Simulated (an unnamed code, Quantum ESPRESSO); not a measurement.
# Bands by layer and vacuum level of monolayer InSe, part 5 of 5

Aim: the bands that angle-resolved photoemission would see on monolayer InSe, and the vacuum level. Spin–orbit coupling is left out of the bands unless a step names it.

What experiments report for this system:
- Band energy, splitting at Gamma between upper valence band v and v1 (±3/2): 300 meV (micro-ARPES; exfoliated monolayer under graphene; 100 K; Graphene-covered monolayer; large uncertainty). “Indirect to direct gap crossover in two-dimensional InSe revealed by ARPES”, 2019, arxiv:1901.06943.

The unnamed code and Quantum ESPRESSO 7.5; DFT, PBEsol, plane-wave PAW, default files, scalar-relativistic (the session's first sound run).

So far, gap on the k-mesh (eV): step 2 (relaxation, PBEsol) 1.62; step 3 (layer-resolved bands, DOS and potential, PBEsol) 1.62; step 4 (Quantum ESPRESSO: self-consistent run) 1.60.

**7. Quantum ESPRESSO: bands**

Level of this step: DFT, PBEsol, plane waves, ultrasoft GBRV pseudopotentials, scalar-relativistic (Quantum ESPRESSO).

The bands are solved at chosen points on the fixed potential, and their plane-wave coefficients give each state's share by layer.

Input file bands.in:

```
&control
  calculation = 'bands'
  prefix = 'pes'
  outdir = './tmp'
  pseudo_dir = './pp'
  verbosity = 'high'
/
&system
  ibrav = 0
  nat = 4
  ntyp = 2
  ecutwfc = 40.0
  ecutrho = 200.0
  occupations = 'smearing'
  nbnd = 27
  smearing = 'fd'
  degauss = 0.00147
/
&electrons
  conv_thr = 4e-09
  mixing_beta = 0.3
  electron_maxstep = 120
  mixing_mode = 'local-TF'
  diago_full_acc = .true.
/
ATOMIC_SPECIES
Se 78.9710 se_pbesol_v1.uspp.F.UPF
In 114.8180 in_pbesol_v1.4.uspp.F.UPF
CELL_PARAMETERS angstrom
 4.000000000 0.000000000 0.000000000
 -2.000000000 3.464101615 0.000000000
 0.000000000 0.000000000 20.357712000
ATOMIC_POSITIONS crystal
Se 0.333333333 0.666666667 0.630163143
In 0.666666667 0.333333333 0.567668072
In 0.666666667 0.333333333 0.432398737
Se 0.333333333 0.666666667 0.369935881
K_POINTS crystal
48
 0.33333333 0.33333333 0.00000000 1
 0.31666667 0.31666667 0.00000000 1
 0.30000000 0.30000000 0.00000000 1
 0.28333333 0.28333333 0.00000000 1
 0.26666667 0.26666667 0.00000000 1
 0.25000000 0.25000000 0.00000000 1
 ! [... 40 more points ...]
 0.36666667 0.26666667 0.00000000 1
 0.35000000 0.30000000 0.00000000 1
```

Run with:

```
$ OMP_NUM_THREADS=1 mpirun -n 8 pw.x -nk 8 -in bands.in > bands.out
```

Numbers of over 12 decimals in the logs are rounded to 6 here.

What it wrote:

```text
[banner, memory and clock lines left out]
Program PWSCF v.7.5 starts

          URL

     Atomic positions and unit cell read from directory:
     ./tmp/pes.save/

     Message from routine setup:
     using ibrav=0 with symmetry is DISCOURAGED, use correct ibrav instead

     G-vector sticks info

     bravais-lattice index     =            0
     lattice parameter (alat)  =       7.5589  a.u.
     unit-cell volume          =    1903.6021 (a.u.)^3
     number of atoms/cell      =            4
     number of atomic types    =            2
     number of electrons       =        38.00
     number of Kohn-Sham states=           27
     kinetic-energy cutoff     =      40.0000  Ry
     charge density cutoff     =     200.0000  Ry
     Exchange-correlation= SLA  PW   PSX  PSC
                           (   1   4  10   8   0   0   0)

     celldm(1)=   7.558904  celldm(2)=   0.000000  celldm(3)=   0.000000
     celldm(4)=   0.000000  celldm(5)=   0.000000  celldm(6)=   0.000000

     crystal axes: (cart. coord. in units of alat)
               a(1) = (   1.000000   0.000000   0.000000 )
               a(2) = (  -0.500000   0.866025   0.000000 )
               a(3) = (   0.000000   0.000000   5.089428 )

     reciprocal axes: (cart. coord. in units 2 pi/alat)
               b(1) = (  1.000000  0.577350 -0.000000 )
               b(2) = (  0.000000  1.154701  0.000000 )
               b(3) = (  0.000000 -0.000000  0.196486 )

     PseudoPot. # 1 for Se read from file:
     ./pp/se_pbesol_v1.uspp.F.UPF
     Pseudo is Ultrasoft + core correction, Zval =  6.0
     Generated by new atomic code, or converted to UPF format
     Using radial grid of  877 points,  6 beta functions with:
                l(1) =   0
                l(2) =   0
                l(3) =   1
                l(4) =   1
                l(5) =   2
                l(6) =   2
     Q(r) pseudized with  8 coefficients,  rinner =    1.300   1.300   1.300
                                                       1.300   1.300

     PseudoPot. # 2 for In read from file:
     ./pp/in_pbesol_v1.4.uspp.F.UPF
     Pseudo is Ultrasoft + core correction, Zval = 13.0
     Generated by new atomic code, or converted to UPF format
     Using radial grid of  889 points,  6 beta functions with:
                l(1) =   0
                l(2) =   0
                l(3) =   1
                l(4) =   1
                l(5) =   2
                l(6) =   2
     Q(r) pseudized with  6 coefficients,  rinner =    1.400   1.400   1.400
                                                       1.400   1.400

     atomic species   valence    mass     pseudopotential
     Se                6.00    78.97100     Se( 1.00)
     In               13.00   114.81800     In( 1.00)

      6 Sym. Ops. (no inversion) found

                                    s                        frac. trans.

      isym =  1     identity

 cryst.   s( 1) = (     1          0          0      )
                  (     0          1          0      )
                  (     0          0          1      )

 cart.    s( 1) = (  1.0000000 -0.0000000  0.0000000 )
                  (  0.0000000  1.0000000  0.0000000 )
                  (  0.0000000  0.0000000  1.0000000 )

      isym =  2     120 deg rotation - cryst. axis [0,0,1]

 cryst.   s( 2) = (     0          1          0      )
                  (    -1         -1          0      )
                  (     0          0          1      )

 cart.    s( 2) = ( -0.5000000 -0.8660254  0.0000000 )
                  (  0.8660254 -0.5000000  0.0000000 )
                  (  0.0000000  0.0000000  1.0000000 )

      isym =  3     120 deg rotation - cryst. axis [0,0,-1]

 cryst.   s( 3) = (    -1         -1          0      )
                  (     1          0          0      )
                  (     0          0          1      )

 cart.    s( 3) = ( -0.5000000  0.8660254  0.0000000 )
[...]
isym =  4     inv. 180 deg rotation - cart. axis [1,0,0]

 cryst.   s( 4) = (    -1          0          0      )
[...]
cart.    s( 4) = ( -1.0000000  0.0000000  0.0000000 )
[...]
isym =  5     inv. 180 deg rotation - cryst. axis [0,1,0]

 cryst.   s( 5) = (     1          1          0      )
[...]
cart.    s( 5) = (  0.5000000  0.8660254  0.0000000 )
[...]
(  0.0000000  0.0000000  1.0000000 )

      isym =  6     inv. 180 deg rotation - cryst. axis [1,1,0]

 cryst.   s( 6) = (     0         -1          0      )
                  (    -1          0          0      )
                  (     0          0          1      )

 cart.    s( 6) = (  0.5000000 -0.8660254  0.0000000 )
                  ( -0.8660254 -0.5000000  0.0000000 )
                  (  0.0000000  0.0000000  1.0000000 )

   Cartesian axes

     site n.     atom                  positions (alat units)
         1        Se     tau(   1) = (  -0.0000000   0.5773503   3.2071699  )
         2        In     tau(   2) = (   0.5000000   0.2886751   2.8891058  )
         3        In     tau(   3) = (   0.5000000   0.2886751   2.2006622  )
         4        Se     tau(   4) = (  -0.0000000   0.5773503   1.8827620  )

   Crystallographic axes

     site n.     atom                  positions (cryst. coord.)
         1        Se     tau(   1) = (  0.3333333  0.6666667  0.6301631  )
         2        In     tau(   2) = (  0.6666667  0.3333333  0.5676681  )
         3        In     tau(   3) = (  0.6666667  0.3333333  0.4323987  )
         4        Se     tau(   4) = (  0.3333333  0.6666667  0.3699359  )

     number of k points=    48  Fermi-Dirac smearing, width (Ry)=  0.0015
                       cart. coord. in units 2pi/alat
        k(    1) = (   0.3333333   0.5773503   0.0000000), wk =   0.0416667
        k(    2) = (   0.3166667   0.5484828   0.0000000), wk =   0.0416667
        k(    3) = (   0.3000000   0.5196152   0.0000000), wk =   0.0416667
        k(    4) = (   0.2833333   0.4907477   0.0000000), wk =   0.0416667
        k(    5) = (   0.2666667   0.4618802   0.0000000), wk =   0.0416667
        k(    6) = (   0.2500000   0.4330127   0.0000000), wk =   0.0416667
        k(    7) = (   0.2333333   0.4041452   0.0000000), wk =   0.0416667
        k(    8) = (   0.2166667   0.3752777   0.0000000), wk =   0.0416667
        k(    9) = (   0.2000000   0.3464102   0.0000000), wk =   0.0416667
        k(   10) = (   0.1833333   0.3175426   0.0000000), wk =   0.0416667
[...]
cryst. coord.
[...]
k(   44) = (   0.4166667   0.1666667   0.0000000), wk =   0.0416667
        k(   45) = (   0.4000000   0.2000000   0.0000000), wk =   0.0416667
        k(   46) = (   0.3833333   0.2333333   0.0000000), wk =   0.0416667
        k(   47) = (   0.3666667   0.2666667   0.0000000), wk =   0.0416667
        k(   48) = (   0.3500000   0.3000000   0.0000000), wk =   0.0416667

     Dense  grid:    90569 G-vectors     FFT dimensions: (  36,  36, 180)

     Smooth grid:    65075 G-vectors     FFT dimensions: (  32,  32, 160)

     The potential is recalculated from file :
     ./tmp/pes.save/charge-density

     negative rho (up, down):  3.584E-04 0.000E+00
     Starting wfcs are   26 randomized atomic wfcs +    1 random wfcs

     Band Structure Calculation
     Davidson diagonalization with overlap

     Computing kpt #:     1  of     6 on this pool

     Computing kpt #:     2  of     6 on this pool

     Computing kpt #:     3  of     6 on this pool

     Computing kpt #:     4  of     6 on this pool

     Computing kpt #:     5  of     6 on this pool

     Computing kpt #:     6  of     6 on this pool

     ethr =  1.05E-11,  avg # of iterations = 79.9

     End of band structure calculation

          k = 0.3333 0.5774 0.0000 (  8094 PWs)   bands (ev):

   -15.4083 -15.3056 -15.2206 -15.0979 -14.9713 -14.9260 -14.9117 -14.8160
   -14.8109 -14.5990 -12.5365 -12.4600  -6.8007  -6.0005  -4.4865  -4.1392
    -3.0629  -2.5658  -2.3896   1.2605   1.9837   2.7966   3.7970   5.2312
     6.3419   6.3452   6.7909

          k = 0.3167 0.5485 0.0000 (  8092 PWs)   bands (ev):

   -15.4080 -15.3050 -15.2206 -15.0976 -14.9721 -14.9253 -14.9117 -14.8182
   -14.8087 -14.5993 -12.5429 -12.4658  -6.8016  -6.0003  -4.4629  -4.1141
    -3.0912  -2.5712  -2.3650   1.2774   1.9761   2.7959   3.8123   5.1816
     6.1297   6.4334   6.7635

          k = 0.3000 0.5196 0.0000 (  8082 PWs)   bands (ev):

   -15.4066 -15.3029 -15.2208 -15.0963 -14.9740 -14.9237 -14.9117 -14.8215
   -14.8053 -14.5999 -12.5632 -12.4845  -6.8006  -5.9939  -4.3945  -4.0437
    -3.1723  -2.5883  -2.2927   1.3270   1.9599   2.7915   3.8554   5.0657
     5.8960   6.3645   6.6966

          k = 0.2833 0.4907 0.0000 (  8098 PWs)   bands (ev):

   -15.4038 -15.2991 -15.2212 -15.0945 -14.9764 -14.9220 -14.9120 -14.8248
[...]
5.6468   6.2730   6.6074

          k = 0.2667 0.4619 0.0000 (  8110 PWs)   bands (ev):

[...]
5.3919   6.2157   6.4938

          k = 0.2500 0.4330 0.0000 (  8122 PWs)   bands (ev):

[...]
5.1435   6.2083   6.3407

          k = 0.2333 0.4041 0.0000 (  8094 PWs)   bands (ev):

[...]
4.9152   6.1416   6.2501

          k = 0.2167 0.3753 0.0000 (  8116 PWs)   bands (ev):

[...]
4.7250   5.9210   6.1847

          k = 0.2000 0.3464 0.0000 (  8140 PWs)   bands (ev):

[...]
4.6029   5.6997   6.0872

          k = 0.1833 0.3175 0.0000 (  8139 PWs)   bands (ev):

[...]
4.5735   5.4865   5.8550

[...]
k = 0.4167 0.4330 0.0000 (  8120 PWs)   bands (ev):

[...]
5.3954   6.3638   6.9425

          k = 0.4000 0.4619 0.0000 (  8108 PWs)   bands (ev):

[...]
5.3468   6.4730   6.9168

          k = 0.3833 0.4907 0.0000 (  8098 PWs)   bands (ev):

[...]
5.4696   6.5851   6.8349

          k = 0.3667 0.5196 0.0000 (  8080 PWs)   bands (ev):

[...]
-14.8046 -14.5996 -12.5571 -12.4789  -6.8127  -6.0132  -4.3933  -4.0326
    -3.1366  -2.5834  -2.3323   1.3175   1.9381   2.8098   3.8390   4.9730
     5.7373   6.6888   6.7039

          k = 0.3500 0.5485 0.0000 (  8094 PWs)   bands (ev):

   -15.4081 -15.3051 -15.2206 -15.0975 -14.9722 -14.9252 -14.9116 -14.8184
   -14.8085 -14.5992 -12.5421 -12.4651  -6.8032  -6.0029  -4.4627  -4.1126
    -3.0858  -2.5706  -2.3710   1.2763   1.9733   2.7982   3.8108   5.1676
     6.0653   6.5366   6.7633

     XML data file, pseudopotentials, collected wavefunctions

```

A(k,E), total over k along the path and E. Zero: valence-band maximum.

Ten even steps from '0' (0.07 eV⁻¹) to '9' (5.48 eV⁻¹), each cell a mean:
```
221101232234543234432211233222
110012221121002221123433443111
222221113300000100000011100122
222234431120002221000000000122
122221112102221023432100134321
110000000110001200023444421011
000000000002221000000000000000
000000000000000000000000000000
000000000000000000000000000000
000000122222222222100000000000
000122111358985321122100000000
232100124453135444422233322222
332223543410001332245666643333
222244332000000022221111244322
123542210000000001221222223321
332100001222222210001000001233
000000121000000002100000000000
000012100000000000121000000000
222210000000000000001221112222
111122222211111122221111111111
111100000001110000001122222111
000000000000000000000000000000
```
Columns: k along the path (Å⁻¹) from 0 to 2.48; rows upwards: E (eV) from -6.52 to 5.16.

Peaks of A(k,E) at the labelled points: for each region the eleven nearest the zero at most, each over 6 % of that point's highest, and the highest may be left out; weight and spread sum the levels within three half widths or 0.3 eV, so near peaks share levels. Peaks of the spectral function, the first 40 of 73 rows:

```
point  weight on  E (eV)  A (1/eV)  weight near the peak  rms spread of levels (eV)
    K      total   -5.54     2.215                     1                          0
    K      total   -4.74     2.236                     1                          0
    K      total   -3.22     2.542                     2                      0.174
    K      total    -2.9     2.562                     2                      0.174
    K      total    -1.8     2.477                     1                          0
    K      total   -1.26     3.347                     2                      0.088
    K      total    2.52      2.25                     1                          0
    K      total    3.24     2.306                     1                          0
    K      total    4.04     2.269                     1                          0
    K      total    5.04     2.213                     1                          0
    K        top   -5.54     0.726                 0.323                          0
    K        top   -4.74      0.98                 0.443                          0
    K        top   -3.22     1.044                 0.857                      0.173
    K        top    -2.9      1.13                 0.857                      0.173
    K        top    -1.8     0.918                 0.371                          0
    K        top    -1.3     1.215                 0.665                      0.084
    K        top    2.52     0.478                 0.206                          0
    K        top    3.24      0.73                 0.324                          0
    K        top    4.04     0.487                 0.208                          0
    K        top    5.04     0.705                  0.32                          0
    K     middle   -5.54     0.699                 0.325                          0
    K     middle   -4.76     0.242                 0.099                          0
    K     middle   -3.22     0.398                 0.255                      0.166
    K     middle    -2.9     0.273                 0.255                      0.166
    K     middle    -1.8     0.576                 0.231                          0
    K     middle   -1.14     1.248                 0.642                      0.069
    K     middle    2.52     1.245                 0.566                          0
    K     middle    3.24     0.785                 0.324                          0
    K     middle    4.04      1.27                 0.575                          0
    K     middle    5.04      0.71                 0.317                          0
    Γ      total   -5.48     2.143                     1                          0
    Γ      total   -3.06     2.169                     1                          0
    Γ      total   -0.46      8.19                     5                      0.158
    Γ      total     1.6     2.239                     1                          0
    Γ      total    2.76     2.217                     1                          0
    Γ      total    5.02     4.612                     2                          0
    Γ        top   -5.48     0.392                  0.18                          0
    Γ        top   -3.06     0.825                  0.38                          0
    Γ        top   -0.46     3.863                 2.283                      0.148
    Γ        top     1.6     0.957                 0.428                          0
```

Levels are drawn here with a half width of 0.15 eV, so heights of A(k,E) don't compare between steps with other widths.

**8. One cell, several programs**

Same cell, functional and SCF mesh; potentials, basis and cutoffs are each program's own. Levels count from each run's own zero.

```csv
quantity,unnamed code,QE
"ionisation potential, upper face (eV)",5.98,5.98
level at K (eV),-1.81,-1.81
level at K (eV),-1.31,-1.31
level at K (eV),-1.13,-1.14
level at K (eV),2.51,2.52
level at Γ (eV),-0.50,-0.50
level at Γ (eV),-0.42,-0.42
level at Γ (eV),-0.07,-0.08
level at Γ (eV),1.62,1.60
level at M (eV),-1.59,-1.60
level at M (eV),-1.58,-1.58
level at M (eV),-1.40,-1.40
level at M (eV),-0.98,-0.98
```

**9. What came out**

| Item | Value |
| --- | --- |
| ionisation potential | 5.98 eV |
| electron affinity (Kohn–Sham) | 4.36 eV |

**Reading.** The valence top of monolayer InSe lies 5.98 eV below the vacuum and the lowest empty level 4.36 eV. The gap on the path is indirect, from a point between K and Γ to Γ. At 21.2 eV the valence spectrum has its highest listed peaks within 9.95 eV at 0.8 eV (Se 4p), 1.5 eV (Se 4p), 2.1 eV (Se 4p) and 2.7 eV (Se 4p). At 1486.7 eV the valence spectrum has its highest listed peaks within 13 eV at 0.8 eV (Se 4p), 1.5 eV (Se 4p), 2.1 eV (Se 4p), 5.4 eV (mixed, In 5s leading) and 11.4 eV (Se 4s), and the deeper In 4d line at 13.7 eV is higher still (without the spin–orbit splitting that a measurement shows). The shell named is the one with most of the intensity, cross sections included, not always the one with most states there. In the main run, from 1486.7 eV towards hard X-rays the Se 4s share grows by 17 points, as its cross section falls more slowly with photon energy than those of the shells it gains on. The plane-wave programs agree on the ionisation potential, upper face to 0.01 eV. Over the 12 levels in this table, those of QE differ from the unnamed code's by 0.004 eV on average and 0.018 eV at most, matching each to the nearest level within 0.3 eV. No difference from the measured values is worked out, since they weren't matched one to one with these outputs. The in-plane lattice is the parent's, not this functional's own, and band edges are sensitive to such strain. Semilocal functionals put filled localised shells such as In 4d too near the top of the filled states. Spin–orbit coupling is left out, which matters for the heavy atoms here. The affinity uses the Kohn–Sham gap, which is too small, so the true affinity is lower and the true ionisation potential usually higher.

[Logs are printed without paths, hosts, clocks, repeated set-up lines and the standing remarks that a program may print on its own settings, such as how far it seeks lower states.]

[Hosts, paths, dates, database ids (printed as entryN), source tags and the programs' standing remarks are cut or masked in the printed files.]

[Maps of the electrostatic potential energy from the unnamed code leave out the sawtooth potential of an applied field or a dipole correction, so their vacuum need not be flat; work functions include it.]
